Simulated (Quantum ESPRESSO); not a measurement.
# Core-hole calculation of the O K edge in CdH2O2 (C2), part 2 of 5

Aim: the near-edge shape at the O K edge of CdH2O2 (C2), and what the core hole does to it.

Quantum ESPRESSO 7.5; X-ray absorption near-edge structure, plane-wave PAW LDA, one-electron final states by a Lanczos continued fraction.

So far. Step 2 (The field without a hole): The mesh shows a gap of 1.55 eV, so the hole is first treated in a charged cell, without the excited electron. Step 3 (Spectrum without a core hole, O atom 2): Main maxima below 24 eV (height): 4.6 eV (1.56), 5.9 eV (1.31), 7.4 eV (2.20), 9.8 eV (1.79) and 21.7 eV (1.15). A K edge sees empty p states on the absorber.

## (6) The atom with a core hole

Level of this step: all-electron atom with a core hole and its PAW potential, LDA, scalar-relativistic (Quantum ESPRESSO).

The final state has one core electron fewer, so a PAW data set is made for an atom with that hole.

O.lda-n-kjpaw-1sch.ld1.in

```
&input
   title='O', zed=8., rel=1, iswitch=3, dft='PZ',
   config='1s1 2s2 2p5'
/
&inputp
   file_pseudopw='O.lda-n-kjpaw-1sch.UPF', author='',
   lpaw=.true.,
   pseudotype=3,
   lloc=-1,
   rcloc=1.1,
   which_augfun='PSQ',
   rmatch_augfun_nc=.true.,
   nlcc=.true.,
   new_core_ps=.true.,
   rcore=0.7,
   tm=.true.,
   zval=7,
   lgipaw_reconstruction=.true., use_paw_as_gipaw=.true.
/
4
2S  1  0  2.00  0.00  1.00  1.30  0.0
2S  1  0  0.00  1.00  1.00  1.30  0.0
2P  2  1  5.00  0.00  0.90  1.35  0.0
2P  2  1  0.00  0.05  0.90  1.35  0.0
```

On the command line:

```sh
> ld1.x < O.lda-n-kjpaw-1sch.ld1.in > O.lda-n-kjpaw-1sch.ld1.out
```

The log of the run:

```text
     [... banner and references ...]
PAW data will be used for GIPAW calculation
     --------------------------- All-electron run ----------------------------

     O
     scalar relativistic calculation

     atomic number is  8.00
     dft =PZ   lsd =0 sic =0 latt =0  beta=0.20 tr2=1.0E-14
     Exchange-correlation= PZ
                           (   1   1   0   0   0   0   0)
     mesh =1095 r(mesh) =  99.04343 a.u. xmin = -7.00 dx = 0.01250
     1 Ry =  13.60569312 eV, c = 137.03599908

     n l     nl                  e(Ry)          e(Ha)          e(eV)
     1 0     1S 1( 1.00)       -41.9355       -20.9678      -570.5619
     2 0     2S 1( 2.00)        -1.9275        -0.9637       -26.2246
     2 1     2P 1( 5.00)        -0.8665        -0.4332       -11.7888

     final scf error:  4.0E-15 reached in  24 iterations

     Etot =    -110.050736 Ry,     -55.025368 Ha,   -1497.316544 eV

     Ekin =     109.503055 Ry,      54.751527 Ha,    1489.864957 eV
     Encl =    -270.735536 Ry,    -135.367768 Ha,   -3683.544616 eV
     Eh   =      63.959833 Ry,      31.979916 Ha,     870.217855 eV
     Exc  =     -12.778088 Ry,      -6.389044 Ha,    -173.854739 eV

     normalization and overlap integrals

     s(1S/1S) =  1.000000  <r> =   0.1934  <r2> =    0.0503  r(max) =   0.1266
     s(1S/2S) = -0.000240
     s(2S/2S) =  1.000000  <r> =   1.0741  <r2> =    1.4086  r(max) =   0.8151
     s(2P/2P) =  1.000000  <r> =   1.0981  <r2> =    1.6070  r(max) =   0.7104

     ------------------------ End of All-electron run ------------------------

     --------------------- Generating PAW atomic setup --------------------

      Generating local potential from pseudized AE potential:
      Matching radius rcloc =   1.1000

[...]
(   1   1   0   0   0   0   0)
     mesh =1095 r(mesh) =  99.04343 a.u. xmin = -7.00 dx = 0.01250
     1 Ry =  13.60569312 eV, c = 137.03599908

     n l     nl                  e(Ry)          e(Ha)          e(eV)
[...]
final scf error:  4.0E-15 reached in  24 iterations

     Etot =    -110.050736 Ry,     -55.025368 Ha,   -1497.316544 eV

     Ekin =     109.503055 Ry,      54.751527 Ha,    1489.864957 eV
     Encl =    -270.735536 Ry,    -135.367768 Ha,   -3683.544616 eV
     Eh   =      63.959833 Ry,      31.979916 Ha,     870.217855 eV
     Exc  =     -12.778088 Ry,      -6.389044 Ha,    -173.854739 eV

     normalization and overlap integrals

     s(1S/1S) =  1.000000  <r> =   0.1934  <r2> =    0.0503  r(max) =   0.1266
     s(1S/2S) = -0.000240
     s(2S/2S) =  1.000000  <r> =   1.0741  <r2> =    1.4086  r(max) =   0.8151
     s(2P/2P) =  1.000000  <r> =   1.0981  <r2> =    1.6070  r(max) =   0.7104

     ------------------------ End of All-electron run ------------------------

     ---------------------- Testing the pseudopotential ----------------------

     O
     scalar relativistic calculation

     atomic number is  8.00   valence charge is  7.00
     dft = SLA  PZ   NOGX NOGC   lsd =0 sic =0 latt =0  beta=0.20 tr2=1.0E-14
     mesh =1095 r(mesh) =  99.04343 xmin = -7.00 dx = 0.01250

     n l     nl             e AE (Ry)        e PS (Ry)    De AE-PS (Ry)
     1 0     2S   1( 2.00)       -1.92747       -1.92748        0.00000
     2 1     2P   1( 5.00)       -0.86646       -0.86647        0.00001

     eps = 5.7E-18  iter =  4

     Etot =    -110.050736 Ry,     -55.025368 Ha,   -1497.316544 eV
     Etotps =   -50.907907 Ry,     -25.453954 Ha,    -692.637362 eV

     Ekin =      48.297585 Ry,      24.148792 Ha,     657.122117 eV
     Encl =    -128.150435 Ry,     -64.075217 Ha,   -1743.575486 eV
     Ehrt =      41.723026 Ry,      20.861513 Ha,     567.670689 eV
     Ecxc =     -12.778083 Ry,      -6.389042 Ha,    -173.854681 eV
     (Ecc =      -0.066544 Ry,      -0.033272 Ha,      -0.905381 eV)

     ---------------------- End of pseudopotential test ----------------------
```

Elapsed: 0.64 s, on 1 MPI rank of Arm Neoverse V1, shared host; peak memory 0.12 GiB.

Removing the core electron and adding it to the valence shell costs the free atom 530.6 eV.

## (7) Supercell with FCH, O atom 2

The holes are 5.8 Å apart. The excited electron is left out and a uniform background balances the charge.

scf.in

```
&control
   calculation='scf', prefix='x', pseudo_dir='../pp', outdir='tmp', tprnfor=.true.
/
&system
   ibrav=0, nat=15, ntyp=4, nbnd=43
   ecutwfc=50, ecutrho=560
   occupations='fixed'
   tot_charge=1
/
&electrons
   conv_thr=1.5e-07, electron_maxstep=120
   mixing_beta=0.5
/
ATOMIC_SPECIES
Cd 1.0 Cd.lda-n-kjpaw.UPF
O0 1.0 O.lda-n-kjpaw-1sch.UPF
O 1.0 O.lda-n-kjpaw.UPF
H 1.0 H.lda-n-kjpaw.UPF
CELL_PARAMETERS angstrom
  2.69023300 -1.76919100 4.78607400
  -0.42858600 3.53838200 4.78607400
  -3.11881900 -5.30757300 0.00000000
ATOMIC_POSITIONS crystal
Cd   0.34094067 0.65905933 0.34094067
Cd   0.67427400 0.32572600 0.67427400
Cd   0.00760733 0.99239267 0.00760733
O0   0.78145933 0.45448967 0.39467233
O    0.11479267 0.12115633 0.72800567
O    0.44812600 0.78782300 0.06133900
O    0.57070633 0.19334467 0.95749333
O    0.90403967 0.86001133 0.29082667
O    0.23737300 0.52667800 0.62416000
H    0.89047800 0.54000200 0.47544900
H    0.22381133 0.20666867 0.80878233
H    0.55714467 0.87333533 0.14211567
H    0.52179567 0.04772433 0.93682467
H    0.85512900 0.71439100 0.27015800
H    0.18846233 0.38105767 0.60349133
K_POINTS automatic
4 4 4 0 0 0
```

On the command line:

```sh
> OMP_NUM_THREADS=1 mpirun --oversubscribe --bind-to none -np 4 pw.x -nk 4 -in scf.in > scf.out
```

The log of the run:

```text
     [... banner and references ...]
[banner, memory and clock lines left out]
G-vector sticks info

     bravais-lattice index     =            0
     lattice parameter (alat)  =      10.9006  a.u.
     unit-cell volume          =    1069.2817 (a.u.)^3
     number of atoms/cell      =           15
     number of atomic types    =            4
     number of electrons       =        78.00
     number of Kohn-Sham states=           43
     kinetic-energy cutoff     =      50.0000  Ry
     charge density cutoff     =     560.0000  Ry
     scf convergence threshold =      1.5E-07
     mixing beta               =       0.5000
     number of iterations used =            8  plain     mixing
     Exchange-correlation= SLA  PZ   NOGX NOGC
                           (   1   1   0   0   0   0   0)

     celldm(1)=  10.900607  celldm(2)=   0.000000  celldm(3)=   0.000000
     celldm(4)=   0.000000  celldm(5)=   0.000000  celldm(6)=   0.000000

     crystal axes: (cart. coord. in units of alat)
               a(1) = (   0.466378  -0.306706   0.829712 )
               a(2) = (  -0.074300   0.613413   0.829712 )
               a(3) = (  -0.540678  -0.920119   0.000000 )

     reciprocal axes: (cart. coord. in units 2 pi/alat)
               b(1) = (  0.924766 -0.543408  0.484557 )
               b(2) = ( -0.924766  0.543408  0.720680 )
               b(3) = ( -0.924766 -0.543408  0.318934 )

     PseudoPot. #1 for Cd:     Pseudo is Projector augmented-wave + core cor, Zval = 12.0

     ../pp/O.lda-n-kjpaw-1sch.UPF
     Pseudo is Projector augmented-wave + core cor, Zval =  7.0
     Shape of augmentation charge: PSQ
     Using radial grid of 1095 points,  4 beta functions with:
                l(1) =   0
[...]
ethr =  9.86E-09,  avg # of iterations =  4.7

     total energy              =   -1377.44161462 Ry
     estimated scf accuracy    <       0.00000037 Ry

     iteration # 13     ecut=    50.00 Ry     beta= 0.50
     Davidson diagonalization with overlap
     ethr =  4.69E-10,  avg # of iterations =  5.8

     End of self-consistent calculation

          k = 0.0000 0.0000 0.0000 (  6367 PWs)   bands (ev):

   -19.1277 -13.9044 -13.5447 -13.4064 -13.3077 -13.0946  -6.3979  -3.8859
    -3.7934  -3.1262  -2.5993  -2.5378  -2.4393  -2.2806  -2.2484  -2.0794
    -2.0556  -1.8572  -1.8197  -1.7926  -1.7482  -1.6707  -1.6144  -1.5771
    -0.8850  -0.4699  -0.3962  -0.2654  -0.0116   0.9551   1.2645   2.2230
     2.3093   2.5975   2.8275   2.9228   3.0262   3.3742   3.6476   5.0451
     9.7091   9.8756  10.0576

     [... bands of 35 further k-points ...]

     highest occupied, lowest unoccupied level (ev):     3.6705    5.0451

!    total energy              =   -1377.44161485 Ry
     total all-electron energy =    -34403.943474 Ry
     estimated scf accuracy    <       0.00000009 Ry

     The total energy is the sum of the following terms:
     one-electron contribution =    -193.72800317 Ry
     hartree contribution      =     156.65282739 Ry
     xc contribution           =    -116.89521575 Ry
     ewald contribution        =    -348.38037534 Ry
     one-center paw contrib.   =    -875.09084799 Ry

     convergence has been achieved in  13 iterations

     Forces acting on atoms (cartesian axes, Ry/au):

     atom    1 type  1   force =    -0.01989766    0.03766019   -0.02868633
     atom    2 type  1   force =    -0.02962354   -0.04903192   -0.03290792
     atom    3 type  1   force =     0.05204388    0.00152347   -0.03595893
[...]
atom   14 type  4   force =     0.00501898    0.02079058    0.00789644
     atom   15 type  4   force =     0.00659583   -0.01395902   -0.00559210

     Total force =     0.138098     Total SCF correction =     0.000313

     XML data file, charge density, pseudopotentials, collected wavefunctions
```

The job ended after 1.8 min (4 MPI ranks; peak memory 0.38 GiB; 7.3 min of CPU time).

Energy with the hole: -468089.497 eV, cores included.

(Continued in part 3 of 5.)

[Banner, clock and machine lines of the logs are left out without a mark of their own.]

[Logs are printed without paths, hosts, clocks, repeated set-up lines and the standing remarks that a program may print on its own settings, such as how far it seeks lower states.]

[Hosts, paths, dates, database ids (printed as entryN), source tags and the programs' standing remarks are cut or masked in the printed files.]

[Lists of maxima count a maximum above −3 eV only where it reaches 4 % of the highest in the window and stands out from its surroundings by 2 % of it (1.5 % where it reaches 55 %); shoulders and weaker maxima are passed over, and of the rest the first, up to two pre-edge ones and the few strongest are named.]
